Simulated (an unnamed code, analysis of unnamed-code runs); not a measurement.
**SrAl2S4 (Cccm), nudged elastic band: V_S hop (3.4 Å) (q = 0)**

The cell holds 55 atoms: 8 Sr, 16 Al and 31 S. Cell: a = 14.695 Å, b = 11.978 Å, c = 11.937 Å, α = 75.8°, β = 52.2°, γ = 52.0°. It derives from SrAl2S4 (space group Cccm). Nearest the centre at fractional (0.501, 0.501, 0.749): Al14 at 1.31 Å, Al12 at 1.31 Å, S48 at 1.85 Å, S30 at 3.26 Å, S28 at 3.27 Å, S25 at 3.42 Å, S31 at 3.42 Å, S32 at 3.46 Å.

| Property | Result |
| --- | --- |
| method | plane-wave PAW DFT, PBEsol; relaxation of all atoms of a defect supercell (and 3 further levels or steps) |
| program | unnamed code and analysis of the unnamed code runs 0.2.0 |
| settings of one run | cutoff 420 eV, 1×1×1 k-mesh, hop length ideal 3.39801 Å |
| cost | 10 runs, 31 min in all on 4 threads of Arm Neoverse V1, shared host (the runs of this entry) |
| notes | One k-point samples the zone, so gaps and level spacings can miss the band edges. |
| barrier forward | 2.89 eV |
| barrier backward | 2.89 eV |
| end less start | 0.00 eV |
| hop length | 3.67 Å |
| band iterations, as the log counts them | 15 |
| barrier from single points, PBEsol, denser k-mesh | 2.91 eV |

The top of the band lies 2.89 eV above the start and 2.89 eV above the end, which are alike in energy and neighbours. With an assumed prefactor of 1e13 per second it gives one hop a second along this one path at about 1120 K; whether such hops link up through the crystal wasn't checked.

[Hosts, paths, dates, database ids (printed as entryN), source tags and the programs' standing remarks are cut or masked in the printed files.]
